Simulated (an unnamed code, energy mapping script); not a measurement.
## EuZnGe: exchange couplings from total energies

Aim: the exchange couplings of EuZnGe from the energies of a few collinear orders, and the ordering temperature that they give.

Method: LDA with U = 4.8 eV on Eu f, around mean field, ortho-atomic projectors, SCF threshold 1e-09 eV, double counting around the mean field; plane waves, U on orthogonalised atomic orbitals unless named otherwise, collinear spin, no spin–orbit coupling, in the unnamed code.

Most raw output is cut from this account.

### Step 1. The structure

Symmetry: P6_3/mmc, No. 194, hexagonal system. Conventional cell: a = 4.280 Å, b = 4.280 Å, c = 8.662 Å, α = 90.00°, β = 90.00°, γ = 120.00°. Nearest to Eu lie 6 Zn at 3.29 Å and 6 Ge at 3.29 Å. Nearest to Zn lie 3 Ge at 2.47 Å and 6 Eu at 3.29 Å. Nearest to Ge lie 3 Zn at 2.47 Å and 6 Eu at 3.29 Å. Farther neighbours are not listed.

The cell comes from a database of computed structures, and need not be the one that the compound takes in experiment.

The U corrects the self-interaction that lets semilocal functionals spread d and f electrons too far. Its value here is typed, not computed. Double counting around the mean field suits weakly correlated, itinerant shells better than the localised limit. Settings are also changed on purpose: SCF threshold 1e-09 eV, double counting around the mean field.

### Step 2. A run to fix the orbital filling

A corrected shell can settle in several orbital fillings. One parallel run, with an occupation width a fifth wider than the orders use, therefore is to supply the occupation matrices.

File input.yaml:

```yaml
crystal:
  lattice:
    - [4.28010825, 0.0, 0.0]
    - [-2.140054125, 3.706682475, 0.0]
    - [0.0, 0.0, 8.66232078]
  atoms:
    - { symbol: Eu, position: [0.0, 0.0, 0.5], spin: 7.0 }
    - { symbol: Eu, position: [0.0, 0.0, 0.0], spin: 7.0 }
    - { symbol: Zn, position: [0.666666667, 0.333333333, 0.75] }
    - { symbol: Zn, position: [0.333333333, 0.666666667, 0.25] }
    - { symbol: Ge, position: [0.666666667, 0.333333333, 0.25] }
    - { symbol: Ge, position: [0.333333333, 0.666666667, 0.75] }
magnetization:
  spin_polarized: true
kpoints:
  mp_grid: { grid: [8, 8, 4] }
hamiltonian:
  xc: lda
  hubbard:
    sites: [{ species: Eu, l: f, u_eff: 4.8 }]
    double_counting: amf
    projectors: ortho-atomic
scf:
  occupations: { method: fermi_dirac, width: 0.12 }
  convergence: { dr2_threshold: 1.0e-09 }
output:
  eigenvalues: true
```

On the command line:

```sh
> dft run input.yaml --threads 4 --pin off --max-ram 14336MiB --backend cpu --events-out ev --progress --plain --runs-dir out
```

It took 6.8 min on 4 threads of Arm Neoverse V1, shared host; peak memory 3.1 GiB.

The run was stopped unfinished when the time set aside for it ran out, so what it printed is not taken as a result.

No matrices came of it, so the orders below start without them.

### Step 3. Run 1 (parallel; cell A, 12 atoms)

The parallel order is the zero of energy for this cell and mesh.

File input.yaml:

```yaml
crystal:
  lattice:
    - [-4.28010825, 0.0, 0.0]
    - [0.0, 7.41336495, 0.0]
    - [2.140054125, -3.706682475, -8.66232078]
  atoms:
    - { symbol: Eu, position: [0.75, 0.75, 0.5], spin: 7.0 }
    - { symbol: Eu, position: [0.25, 0.25, 0.5], spin: 7.0 }
    - { symbol: Eu, position: [0.0, 0.0, 0.0], spin: 7.0 }
    - { symbol: Eu, position: [0.5, 0.5, 0.0], spin: 7.0 }
    - { symbol: Zn, position: [0.125, 0.791666666, 0.25] }
    - { symbol: Zn, position: [0.625, 0.291666667, 0.25] }
    - { symbol: Zn, position: [0.875, 0.208333334, 0.75] }
    - { symbol: Zn, position: [0.375, 0.708333333, 0.75] }
    - { symbol: Ge, position: [0.375, 0.041666667, 0.75] }
    - { symbol: Ge, position: [0.875, 0.541666667, 0.75] }
    - { symbol: Ge, position: [0.625, 0.958333333, 0.25] }
    - { symbol: Ge, position: [0.125, 0.458333333, 0.25] }
magnetization:
  spin_polarized: true
kpoints:
  mp_grid: { grid: [7, 7, 7] }
hamiltonian:
  xc: lda
  hubbard:
    sites: [{ species: Eu, l: f, u_eff: 4.8 }]
    double_counting: amf
    projectors: ortho-atomic
scf:
  occupations: { method: fermi_dirac, width: 0.1 }
  convergence: { dr2_threshold: 1.0e-09 }
output:
  eigenvalues: true
```

It took 23 min on 4 threads; peak memory 10 GiB.

The run was stopped unfinished when the time set aside for it ran out, so what it printed is not taken as a result.

### Step 4. Order 2: parallel, cell B of 6 atoms

A new cell needs its own zero of energy.

input.yaml, the sections that differ from step 3:

```yaml
crystal:
  lattice:
    - [4.28010825, 0.0, 0.0]
    - [-2.140054125, 3.706682475, 0.0]
    - [0.0, 0.0, 8.66232078]
  atoms:
    - { symbol: Eu, position: [0.0, 0.0, 0.5], spin: 7.0 }
    - { symbol: Eu, position: [0.0, 0.0, 0.0], spin: 7.0 }
    - { symbol: Zn, position: [0.666666667, 0.333333333, 0.75] }
    - { symbol: Zn, position: [0.333333333, 0.666666667, 0.25] }
    - { symbol: Ge, position: [0.666666667, 0.333333333, 0.25] }
    - { symbol: Ge, position: [0.333333333, 0.666666667, 0.75] }
kpoints:
  mp_grid: { grid: [8, 8, 4] }
# magnetization, hamiltonian, scf, output: as in step 3
```

It took 23 min on 4 threads; peak memory 3.8 GiB.

The run was stopped unfinished when the time set aside for it ran out, so what it printed is not taken as a result.

### Step 5. Order 3: parallel, cell C of 12 atoms

input.yaml, the sections that differ from step 4:

```yaml
crystal:
  lattice:
    - [4.28010825, 0.0, 0.0]
    - [0.0, 7.41336495, 0.0]
    - [0.0, 0.0, 8.66232078]
  atoms:
    - { symbol: Eu, position: [0.0, 0.0, 0.5], spin: 7.0 }
    - { symbol: Eu, position: [0.5, 0.5, 0.5], spin: 7.0 }
    - { symbol: Eu, position: [0.0, 0.0, 0.0], spin: 7.0 }
    - { symbol: Eu, position: [0.5, 0.5, 0.0], spin: 7.0 }
    - { symbol: Zn, position: [0.500000001, 0.166666666, 0.75] }
    - { symbol: Zn, position: [0.0, 0.666666667, 0.75] }
    - { symbol: Zn, position: [0.0, 0.333333334, 0.25] }
    - { symbol: Zn, position: [0.5, 0.833333333, 0.25] }
    - { symbol: Ge, position: [0.500000001, 0.166666666, 0.25] }
    - { symbol: Ge, position: [0.0, 0.666666667, 0.25] }
    - { symbol: Ge, position: [0.0, 0.333333334, 0.75] }
    - { symbol: Ge, position: [0.5, 0.833333333, 0.75] }
kpoints:
  mp_grid: { grid: [7, 4, 4] }
# magnetization, hamiltonian, scf, output: as in step 4
```

It took 23 min on 4 threads; peak memory 6.9 GiB.

The run was stopped unfinished when the time set aside for it ran out, so what it printed is not taken as a result.

### Step 6. Mapping onto a Heisenberg model

Each energy difference is a sum of couplings weighted by the pairs that the order reverses. A few near shells are fitted to the differences by least squares. Energies are those extrapolated to zero occupation width, not the free energies F.

No pair of orders in one cell converged with its signs kept, so no coupling can be fitted.

### Step 7. Summary of results

* couplings: not obtained

**Reading.** The runs did not converge or finish, so there are no energies to compare.

[Logs and program files are shortened in this print: banners, set-up blocks, solver, clock and traceback lines can be left out without a mark of their own.]

[Logs are printed without paths, hosts, clocks, repeated set-up lines and the standing remarks that a program may print on its own settings, such as how far it seeks lower states.]

[Hosts, paths, dates, database ids (printed as entryN), source tags and the programs' standing remarks are cut or masked in the printed files.]

[Where a cell is said to come from a database of computed structures, the database is the Materials Project.]
